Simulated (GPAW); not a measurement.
Planning a run of GPAW 26.7.0 on InS (Pnnm). The input:

```python
import json
import numpy as np
from gpaw.mpi import world
from gpaw import GPAW

calc = GPAW('gs.gpw').fixed_density(kpts={'size': (4, 2, 4), 'gamma': True},
    nbands=185,
    convergence={'bands': 159},
    txt='nscf.txt')
calc.write('full.gpw', mode='all')
res = {}
kpts = calc.get_ibz_k_points()
res['kpts'] = kpts
res['eigenvalues'] = [calc.get_eigenvalues(kpt=k) for k in range(len(kpts))]
res['n_electrons'] = calc.get_number_of_electrons()

if world.rank == 0:
    with open('result.json', 'w') as f:
        json.dump(res, f, default=lambda x: x.tolist())
```

The database entry behind the starting cell differs from later determinations by our own check (old, unrefined inner coordinates), so it need not match the best structure at ambient conditions.

```sh
mpirun -n 4 gpaw python run.py
```

The stored states that it reads are on a 4×2×4 mesh. Symmetry: Pnnm, No. 58, orthorhombic system. The conventional cell has a = 4.443 Å, b = 10.642 Å, c = 3.940 Å, α = 90.00°, β = 90.00°, γ = 90.00°. Nearest to In lie 3 S at 2.56 to 2.58 Å and 1 In at 2.80 Å. S has 3 In at 2.56 to 2.58 Å nearest. Farther neighbours and most contacts between anions are not listed.

**Question.** How long will it take on 4 MPI ranks of Arm Neoverse V1, shared host, and how much memory?

It took 2.1 min; on shared hardware allow 63 s to 4.2 min. Peak host memory was 1.2 GiB.

[Paths, hosts, dates, memory and timing lines, banners, echoed tables and standing remarks are left out of the program output.]

[Logs are printed without paths, hosts, clocks, repeated set-up lines and the standing remarks that a program may print on its own settings, such as how far it seeks lower states.]

[Runs of the session that timed out or met a known fault of the program may be left out.]

[Hosts, paths, dates, database ids (printed as entryN), source tags and the programs' standing remarks are cut or masked in the printed files.]
